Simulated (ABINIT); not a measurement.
# CsPbCl3 (Pm-3m): Bethe-Salpeter spectra with ABINIT, part 2 of 2

Wanted: excitons and ε₂ of CsPbCl3 (Pm-3m), with cost.

ABINIT 10.8.3; PBE and many-body steps on it, plane waves. Known limits of the many-body steps: not at the basis limit; no spin-orbit coupling; coarse k mesh; bindings not settled in the k mesh.

So far. Step 12 (Empty states on the mesh, 4×4×4 mesh, 43 bands): On this mesh the gap is 2.230 eV.

## Step 13: Denser, shifted k mesh (4×4×4)

This step: Bethe-Salpeter equation on PBE with a scissors shift, plane waves, norm-conserving pseudopotentials.

Input file run.abi:

```
acell 3*1.0 Angstrom
rprim 
  5.605000000000 0.000000000000 0.000000000000
  0.000000000000 5.605000000000 0.000000000000
  0.000000000000 0.000000000000 5.605000000000
ntypat 3
znucl 55 82 17
natom 5
typat 1 2 3 3 3
xred 
  0.000000000000 0.000000000000 0.000000000000
  0.500000000000 0.500000000000 0.500000000000
  0.500000000000 0.500000000000 0.000000000000
  0.000000000000 0.500000000000 0.500000000000
  0.500000000000 0.000000000000 0.500000000000
pp_dirpath "pseudos"
pseudos "Cs.upf, Pb.upf, Cl.upf"
ecut 32
ngkpt 4 4 4
nshiftk 1
shiftk 0.11 0.21 0.31
kptopt 3
chksymbreak 0
istwfk *1
occopt 1
irdwfk 1
optdriver 99
bs_calctype 1
mbpt_sciss 1.256 eV
bs_loband 18
nband 36
bs_exchange_term 1
bs_coulomb_term 21
bs_coupling 0
bs_algorithm 2
bs_freq_mesh 0 9 0.05 eV
zcut 0.15 eV
ecuteps 3
ecutwfn 16
inclvkb 2
mdf_epsinf 3.43
irdden 1
bs_haydock_niter 300
bs_haydock_tol -0.02 0
indata_prefix "in"
outdata_prefix "out"
tmpdata_prefix "tmp"
```

On the command line:

```
$ OMP_NUM_THREADS=1 mpirun -n 4 abinit run.abi > log
```

The job ended after 37 min (4 MPI ranks of Arm Neoverse N1, shared host; peak memory 2.6 GiB).

This step gave:

- direct gap of the transition levels: 3.486 eV
- transitions in the window: 5760
- Coulomb term of one mesh cell: 0.5313 eV

Mean over the three Cartesian directions of q; broadening 0.15 eV; transition window only. Limits: finite bands, cutoff and mesh; no spin-orbit coupling; exciton not shown settled in the k mesh. Table of ε₂ by photon energy; read off at these points:

```
photon energy (eV)     BSE  no electron-hole interaction  Kohn-Sham, no shift
             0.000       0                             0                    0
             0.250  0.0102                       0.00453               0.0112
             0.500  0.0210                       0.00917               0.0232
             0.750  0.0330                        0.0142               0.0371
             1.000  0.0471                        0.0196               0.0546
             1.250  0.0648                        0.0258               0.0787
             1.500  0.0882                        0.0331                0.117
             1.750   0.122                        0.0420                0.192
             2.000   0.174                        0.0534                0.416
             2.250   0.269                        0.0687                 1.21
             2.500   0.490                        0.0909                 1.09
             2.750    1.31                         0.127                 1.55
             3.000    3.31                         0.199                 1.90
             3.250    2.79                         0.415                 3.33
             3.500    3.65                          1.21                 3.20
             3.750    5.34                          1.09                 3.07
             3.850    5.78                          1.29                 2.95
             4.000    4.58                          1.56                 3.17
             4.250    3.41                          1.89                 3.49
             4.400    3.49                          2.71                 3.66
             4.500    3.24                          3.32                 3.42
             4.750    3.88                          3.22                 3.31
             4.900    4.31                          3.19                 3.02
             5.000    3.98                          3.09                 2.97
             5.250    2.88                          3.17                 3.04
             5.500    2.66                          3.49                 2.70
             5.650    2.23                          3.66                 2.46
             5.750    2.08                          3.44                 2.38
             6.000    1.97                          3.32                 2.29
             6.250    1.65                          2.98                 2.36
             6.500    2.03                          3.04                 2.36
             6.600    2.21                          3.02                 2.28
             6.750    1.90                          2.72                 2.20
             7.000    2.04                          2.39                 2.17
             7.250    1.70                          2.29                 2.12
             7.500    2.07                          2.37                 2.21
             7.750    1.94                          2.36                 2.66
             8.000    1.91                          2.21                 3.23
             8.050    1.91                          2.19                 3.24
             8.250    2.16                          2.17                 2.98
             8.400    2.53                          2.11                 2.82
             8.500    2.38                          2.12                 2.66
             8.750    1.98                           2.2                 2.21
             9.000    1.93                          2.64                 1.97
```

## Step 14: Two recursion steps

Changes to run.abi since step 13:

```diff
@@ -18,6 +18,6 @@
 ecut 32
-ngkpt 4 4 4
+ngkpt 2 2 2
 nshiftk 1
-shiftk 0.11 0.21 0.31
-kptopt 3
+shiftk 0 0 0
+kptopt 1
 chksymbreak 0
@@ -29,17 +29,15 @@
 mbpt_sciss 1.256 eV
-bs_loband 18
-nband 36
+bs_loband 25
+nband 29
 bs_exchange_term 1
-bs_coulomb_term 21
+bs_coulomb_term 11
 bs_coupling 0
 bs_algorithm 2
-bs_freq_mesh 0 9 0.05 eV
+bs_freq_mesh 0 6 0.05 eV
 zcut 0.15 eV
-ecuteps 3
+ecuteps 4
 ecutwfn 16
 inclvkb 2
-mdf_epsinf 3.43
-irdden 1
-bs_haydock_niter 300
-bs_haydock_tol -0.02 0
+irdscr 1
+bs_haydock_niter 2
 indata_prefix "in"
```

Elapsed: 8.2 s, on 4 MPI ranks; peak memory 0.52 GiB; 32 s of CPU time.

The run ended normally, though the input holds a fault or crude settings.

The fault put into this input: two recursion steps.

## Step 15: The runs together

Times are wall times on 4 MPI ranks of Arm Neoverse N1, shared host, good to a factor of about two.

```
                           run   mesh  transitions  broadening (eV)  direct gap (eV)  lowest state (eV)  binding (eV)  mesh cell's term (eV)  tallest peak (eV)  height    time
                      excitons  2×2×2          720             0.15            3.188              2.582         0.606                  0.505               2.60    30.1    65 s
    triplet (no exchange term)  2×2×2          168             0.15            3.188              2.449         0.739                  0.505                  -       -    13 s
           beyond Tamm-Dancoff  2×2×2          168             0.15            3.188              2.590         0.598                  0.505               2.60    28.6    16 s
               model screening  2×2×2          720             0.15            3.188                  -             -                  1.063               2.20    25.2    65 s
denser, shifted k mesh (4×4×4)  4×4×4         5760             0.15            3.486                  -             -                  0.531               3.85    5.78  37 min
denser, shifted k mesh (4×4×4)  4×4×4         5760             0.15            3.486                  -             -                  0.531               3.85    5.78  37 min
```

## Step 16: What came out

```yaml
excitons: lowest state 2.582 eV (not settled in the k mesh)
triplet_no_exchange_term: lowest state 2.449 eV (not settled in the k mesh)
beyond_tamm_dancoff: lowest state 2.590 eV (not settled in the k mesh)
model_screening: tallest peak 2.2 eV
denser_shifted_k_mesh_4x4x4: tallest peak 3.9 eV
denser_shifted_k_mesh_4x4x4: tallest peak 3.9 eV
```

**Reading.** On the 2×2×2 mesh the lowest exciton lies at 2.582 eV, 0.606 eV below the direct gap; one cell of the mesh carries a screened Coulomb term of 0.51 eV, so this binding is not shown settled. Triplet (no exchange term), against «excitons (2×2×2)»: the lowest state moves by −0.134 eV (keys changed: bs_loband, nband, bs_exchange_term and bs_freq_mesh). Triplets are dark. Beyond Tamm-Dancoff, against «excitons (2×2×2)»: the lowest state moves by +0.008 eV (keys changed: bs_loband, nband, bs_coupling and bs_freq_mesh). Model screening, against «excitons (2×2×2)»: the tallest peak goes from 2.60 eV to 2.20 eV (keys changed: bs_coulomb_term, bs_algorithm, irdscr, mdf_epsinf, irdden, bs_haydock_niter and bs_haydock_tol). Denser, shifted k mesh (4×4×4), against «model screening (2×2×2)»: the tallest peak goes from 2.20 eV to 3.85 eV (keys changed: ngkpt, shiftk, kptopt and ecuteps). Denser, shifted k mesh (4×4×4), against «denser, shifted k mesh (4×4×4)»: the tallest peak stays. For «beyond Tamm-Dancoff» the program prints the energy to 0.01 eV alone, so further digits and smaller shifts mean nothing. A rigid shift treats all transitions alike. In the G0W0 table the openings from the upper filled bands to the empty bands at the same k run from +1.25 to +1.77 eV (median +1.42), where the shift is +1.26 eV, so peaks stand off by such differences. Lines within a few meV of each other can be one level split by numerical noise, or distinct levels. Screening is static and electronic alone, and only transitions inside the band window count. The 2×2×2 mesh is coarse for this cell, which bears on the long-range parts of exchange and screening. Where an edge is built on 6p states of lead, bismuth or thallium, scalar-relativistic gaps usually stand too wide, by a few tenths to over one eV. The many-body steps are scalar-relativistic: spin-orbit coupling is not in them.

[Paths, hosts, dates, memory and timing lines, banners, echoed tables and standing remarks are left out of the program output.]

[Logs are printed without paths, hosts, clocks, repeated set-up lines and the standing remarks that a program may print on its own settings, such as how far it seeks lower states.]

[Runs of the session that timed out or met a known fault of the program may be left out.]

[Hosts, paths, dates, database ids (printed as entryN), source tags and the programs' standing remarks are cut or masked in the printed files.]

[G0W0 gaps are taken among the corrected bands and points alone; a level outside them can change the order at an edge.]

[Where the unnamed code stands beside ABINIT at settings called matched, ABINIT's density can come from a denser mesh and the files from another edition; pairs whose starting gaps differed by over 0.03 eV were left out, so agreement reads better than it is.]
